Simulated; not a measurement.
# The substitutional impurity Te_C in SiC (P6_3mc) at charge 0, part 2 of 2

Wanted: the geometry of Te_C at charge 0 in SiC (P6_3mc), and the states that it brings. We take a cell of 108 host atoms with 1 C taken out and 1 Te put in.

Plane-wave PAW DFT, r2SCAN; relaxation and single points of a defect supercell.

So far. Step 2 (Geometry, r2SCAN): Among the atoms that came to bonding distance: Si50–Si2 2.47 Å (from 3.08); Si50–Si38 2.48 Å (from 3.08); Si50–Si40 2.54 Å (from 3.08).

## (3) Single point on the relaxed structure

Level of this step: plane-wave PAW DFT, r2SCAN; single point of a neutral defect supercell on the structure relaxed with r2SCAN; PAW set soft_1.

Defect states can disperse in a cell of this size, so the energy is taken again at a 2×2×2 shifted mesh, on the relaxed structure. This run also reports how far each state near the gap is spread.

The sampling is now a 2×2×2 shifted mesh.

Contents of q0.point/input.yaml:

```yaml
crystal:
  checkpoint: "../q0.relax.run"
  host: checkpoint
basis:
  ecutwfc: 500
  xc_grid: 2
hamiltonian:
  xc: r2scan
  pseudopotentials: { kind: paw, paw: { folder: soft_1 } }
kpoints:
  mp_grid: { grid: [2, 2, 2], shift: [0.5, 0.5, 0.5] }
scf:
  occupations: { method: fermi_dirac, width: 0.01 }
  max_iter: 80
output:
  forces: true
  eigenvalues: true
  charged_corrections:
    epsilon: [7.09, 7.09, 7.35]
    static_epsilon: [10.43, 10.43, 10.95]
    defect_position: [0.666667, 0.666667, 0.374367]
  eigenstates: { localisation: true }
  populations: true
  band_densities: [{ bands: [v1, v1] }, { bands: [c1, c1] }]
  write_density: true
  write_potential: true
  volumetric_format: npy
checkpoint:
  read: "../q0.relax.run"
  write: "../q0.point.run"
  compress: false
  write_wavefunctions: false
  write_every: 100000
```

Started as:

```bash
$ dft run input.yaml --threads 4 --pin off --max-ram 15073MiB --backend cpu --events-out ev --progress --plain --runs-dir out
```

Numbers of over 12 decimals in the logs are rounded to 6 here.

The log of the run:

```text
[...]
crystal.checkpoint: the structure is that of <dir>, a `relax` run, at its step 14: its result, under r2scan at a charge of 0 e; 108 atoms read, 0 with a starting moment; crystal.structure_sha256 for this input is
[...]
Crystal: 108 atoms, lattice volume = 1116.095 Å³
Basis set: ecut = 500 eV, 28399 PW (Γ), exchange–correlation on 144×144×240 points (8 copies of the dense FFT grid, shifted against one another)
Bands: 330, of which v1, the nominal top of the filled ones, is band 222 counted from 1 (221 counted from 0)
Symmetry: 1 space group operations
[...]
k-points: 4 of 8 (time reversal used)
[...]
SCF iter   7: F=-54866.219445 eV  HF=-54866.219445 eV  |F-HF|=4.34e-9  |Δ(HF+E_count)|=   1.16e-7  Δρ=9.86e-7  dr2=1.37e-8  dr2_τ=1.25e-9  ethr=2.25e-11  ⟨swp⟩=13.8  Hψ=9723  notcnv=0
SCF 1 converged in 7 iterations: F = -54866.219445 eV  dr2 = 1.37e-8
[...]
SCF converged after 7 iterations
Free energy (F): -54866.219445 eV
[...]
Internal energy: -54866.219445 eV  (E = F + TS)
E sigma→0 (E₀):  -54866.219445 eV
Fermi energy:    11.979302 eV
[...]
--- Forces (eV/Å), atoms counted from 1 ---
  atom   1  Si     0.05144953    -0.02681437     0.03202803
  atom   2  Si     0.02723012     0.30710154     0.07722805
  [... 5 atoms left out ...]
  atom   8  C      0.18155893    -0.21638213    -0.17492054
  [... 23 atoms left out ...]
  atom  32  C      0.10569797    -0.02241709    -0.04386520
  [... 17 atoms left out ...]
  atom  50  Si     0.02892686    -0.08764052    -0.02539746
  [... 5 atoms left out ...]
  atom  56  C      0.05579816    -0.14083619    -0.04379318
  [... 5 atoms left out ...]
  atom  62  Si    -0.04545152     0.00561706     0.04686956
  [... 5 atoms left out ...]
  atom  68  C      0.08603913     0.03512943    -0.04096965
  [... 23 atoms left out ...]
  atom  92  C      0.07301267     0.06401664    -0.13384580
  [... 5 atoms left out ...]
  atom  98  Si    -0.34998327    -0.15605853     0.17975887
  [... 2 atoms left out ...]
  atom 101  Si     0.07752212    -0.03701725    -0.01352315
  [... 2 atoms left out ...]
  atom 104  Te     0.23518815     0.20373675    -0.06922960
  [... 4 atoms left out ...]
  max |Σ_I F_I| component: 2.99e-2 eV/Å
--- Band table (eV) ---
[...]
[... further k-points left out ...]
--- Löwdin populations: 108 sites ---
  site symbol       q [e]
     0     Si      2.9298
     1     Si      2.9776
  [... 5 atoms left out ...]
     7      C      4.9934
  [... 23 atoms left out ...]
    31      C      4.9849
  [... 17 atoms left out ...]
    49     Si      3.2709
  [... 5 atoms left out ...]
    55      C      5.0044
  [... 5 atoms left out ...]
    61     Si      3.1343
  [... 5 atoms left out ...]
    67      C      4.9850
  [... 23 atoms left out ...]
    91      C      5.0050
  [... 5 atoms left out ...]
    97     Si      3.1276
  [... 2 atoms left out ...]
   100     Si      3.1451
  [... 2 atoms left out ...]
   103     Te     15.4685
  [... 4 atoms left out ...]
  spilling = 0.010589 (of n_electrons = 444.000000)
--- Band densities, each state counted as filled ---
  window                                       electrons  max residual (eV)  cut levels
  bands: [v1, v1]                               2.000000             3.0e-9           0
  bands: [c1, c1]                               2.000000             5.0e-4           0
```

The job ended after 3.5 min (4 threads of Arm Neoverse V1, shared host; peak memory 8.1 GiB).

In the SCF lines HF is the Harris–Foulkes energy and dr2 the Hartree energy of the density residual, in eV; the loop may stop once dr2 is under the threshold and the program's other checks hold. Hψ counts applications of the Hamiltonian.

Under r2SCAN at a 2×2×2 shifted mesh the largest force component on this structure is 0.35 eV/Å, so it isn't at rest in these settings.

From eigenstates.tsv, first k-point; energies on the run's zero. The participation number counts the atoms that a state is spread over, of 108; bands count from 0.

```csv
spin,band,energy (eV),occupation,participation,largest share on,share
both,216,9.145,2.00,67.0,C19,0.04
both,217,9.221,2.00,70.3,C79,0.03
both,218,9.317,2.00,57.3,C48,0.05
both,219,9.425,2.00,62.4,Te104,0.05
both,220,9.595,2.00,19.5,Te104,0.14
both,221,11.764,2.00,23.0,Si50,0.15
both,222,12.426,0.00,80.7,Si101,0.03
both,223,12.498,0.00,69.3,Si101,0.04
both,224,12.738,0.00,88.8,Si62,0.04
both,225,12.824,0.00,75.0,Si98,0.05
both,226,13.183,0.00,91.0,Si50,0.03
```

Under r2SCAN at the first k-point of a 2×2×2 shifted mesh, the highest filled state is spread over 23 of 108 atoms, and the lowest empty one, 0.66 eV above it, is spread over 81 of 108 atoms.

Valence electrons by atom (Löwdin), nearest atoms first, with the excess over far atoms of the same element, which can also hold differences between inequivalent host sites (the log counts sites from 0):

```csv
atom,distance from the centre (Å),electrons,excess
Te104,0.13,15.469,-
Si62,2.29,3.134,0.195
Si101,2.29,3.145,0.206
Si98,2.30,3.128,0.189
Si50,2.59,3.271,0.332
C32,3.11,4.985,0.002
C92,3.12,5.005,0.022
C56,3.13,5.004,0.022
```

Smooth density of the highest filled band in the ac plane at fractional y = 0.667, through the centre, with atoms of Si and C and Te within 0.45 Å of it.

Ten steps, logarithmic in the rise over the least value, from '0' (0.00 × 1e-2 Å⁻³) to '9' (1.17 × 1e-2 Å⁻³), each cell a mean:
```
23444443222211221111100122
54322223554211113432001235
64210024664200013542000146
54211124552110012431001124
32233322332111001211001122
11234321100001000000000000
01234321000011000000011000
00122210000000001111100000
12344443210111222222221100
12355543210111123322111110
01234332100013333223332100
00111110001223224543233210
22211122222110257875211122
33100012333112356764310123
55410124566433446875422467
76543346777654677778744678
44444333445665689998656655
22333321124566556776666642
34442233334677656666677643
66653566655665678998755665
67665677666543689999744666
66543456665431467887523556
44321234443333224553123334
22333333222222332112221112
```
Columns run along a (9.2 Å), rows up along c (15.1 Å). Atoms in or near the plane, at fractional coordinates: Si at (0.00, 0.50), Si at (0.00, 0.00), C at (0.00, 0.87), C at (0.00, 0.37), Si at (0.33, 0.50), Si at (0.33, 0.00), C at (0.33, 0.87), C at (0.33, 0.37), Si at (0.67, 0.53), Si at (0.67, 0.00), C at (0.67, 0.87), Te at (0.66, 0.37).

Smooth density of the lowest empty band in the ac plane at fractional y = 0.667, through the centre, with atoms of Si and C and Te within 0.45 Å of it.

Ten steps, logarithmic in the rise over the least value, from '0' (0.00 × 1e-2 Å⁻³) to '9' (4.63 × 1e-2 Å⁻³), each cell a mean:
```
11000111112211111122211221
22211122111111112232211112
33211112233211123433211123
54211223443222235653222234
22223332212344432222344322
00122321001344431001344421
22112333222333333322344433
55542345455542467766534555
76652355566543688988633566
66542345555432589998622456
65421234554432257886433345
34444443233334443344443222
34555554233333432234433333
54433334443332334455433334
54210113443111233434321135
43223323321112212421111123
22234432111122222222221222
00133320000122111110000000
00012210000111100000011000
22211000011101111000010012
33331101122222222110000123
32210001111111111100000122
21000000010000000000000001
00001110000111100000111110
```
Columns run along a (9.2 Å), rows up along c (15.1 Å). Atoms in or near the plane, at fractional coordinates: Si at (0.00, 0.50), Si at (0.00, 0.00), C at (0.00, 0.87), C at (0.00, 0.37), Si at (0.33, 0.50), Si at (0.33, 0.00), C at (0.33, 0.87), C at (0.33, 0.37), Si at (0.67, 0.53), Si at (0.67, 0.00), C at (0.67, 0.87), Te at (0.66, 0.37).

Valence density in the ac plane at fractional y = 0.667, through the centre, with atoms of Si and C and Te within 0.45 Å of it. It is the smooth field of the valence electrons, not physical close to the nuclei.

Ten steps, logarithmic in the rise over the least value, from '_' (0 e/Å³) to '@' (11 e/Å³), each cell a mean:
```
::::::::....::::::::::::....::::::::::::::....::::::
====::..__..::--====--::..__..::======--..____..--==
++++==::..::--++++++++--::..::==++++++==--..::--==++
++++==--::::--++++++++--::::--==++++++==--::::--==++
::::::::..::::::::::::::::..::::::::::::::....::::::
____....::::..________..::::....________..::::..____
____::--==--::..____..::--==--::______..--==----..__
__..::--====::..____..--====--::..____::--====--..__
____..::::::..________..::::::..______..::::::::..__
____....::::..______....::::::..........::::::....__
::::::--------::::::::::--------::..::----------::::
..::----------::....::----------::....::----------..
::::::......::::::::::::......::------::......::::::
====::..__..::======--..____..--==++==--::____..--==
++++==::..::==++++++==--..::--++%%@@@@**--::..::==++
++++==--::--==++++++==--::::--++%%@@%%**--::::--==++
::::::::..::::::::::::::....::----==----::......::::
____....::::..________..........________........____
____::------::..____..::------..______..::----::..__
__..::--====::..____..--====--::..____::--====--::__
____..::::::..______..::::::::..______..::::::::..__
____....::....________..::::....______....::::....__
..::::------::::::::::::------::::..::::------::::::
..::----------::....::----------::..::------------..
```
Columns run along a (9.2 Å), rows up along c (15.1 Å). Atoms in or near the plane, at fractional coordinates: Si at (0.00, 0.50), Si at (0.00, 0.00), C at (0.00, 0.87), C at (0.00, 0.37), Si at (0.33, 0.50), Si at (0.33, 0.00), C at (0.33, 0.87), C at (0.33, 0.37), Si at (0.67, 0.53), Si at (0.67, 0.00), C at (0.67, 0.87), Te at (0.66, 0.37).

## (4) Results

```
charge                                                                 : 0
total moment                                                           : none, the run has no spin polarisation
energy gained in the first finished relaxation of this state as set up : 19.93 eV, from the randomly displaced start
largest displacement from the ideal sites                              : 0.70 Å
neighbours of Te104                                                    : Si 2.33, Si 2.35, Si 2.35, Si 2.45, C 3.02, C 3.02, C 3.06 Å
move of Te104 off its site                                             : 0.13 Å
highest filled state at the first k-point                              : spread over 23 of 108 atoms
lowest empty state at the first k-point                                : 0.66 eV above it, spread over 81 of 108 atoms
```

At charge 0 the cell relaxes by 19.93 eV from its start (a figure that depends in part on that start) in its first finished relaxation; after the last one (r2SCAN) atoms stand up to 0.70 Å from the ideal sites; at the first k-point the highest filled state is spread over 23 of 108 atoms and the lowest empty one lies 0.66 eV above it. place-levels (r2SCAN) holds charge 0 at 0 μB (lowest) and 2 μB (0.18 eV over the lowest), and puts (+1/0) at 2.13 eV and (0/−1) at 2.61 eV (with band filling) above the valence top, with a gap of 2.37 eV. The energy fell by 19.929 eV from the randomly displaced start; against the sites as typed, Si50 ends farthest off, by 0.70 Å. What this leaves open: r2SCAN makes the gap too small and tends to spread out bound carriers; spin–orbit coupling, which can matter with heavy atoms, is left out; force components of up to 0.35 eV/Å remain in a run at the final settings.

[Logs are printed without paths, hosts, clocks, repeated set-up lines and the standing remarks that a program may print on its own settings, such as how far it seeks lower states.]

[Hosts, paths, dates, database ids (printed as entryN), source tags and the programs' standing remarks are cut or masked in the printed files.]

[A defect's name tells the site on which it was built; relaxed atoms can leave that site.]

[For some hosts the program warned that the k-mesh of the response run may be too coarse for force constants and the static dielectric constant; such warnings are not shown here.]
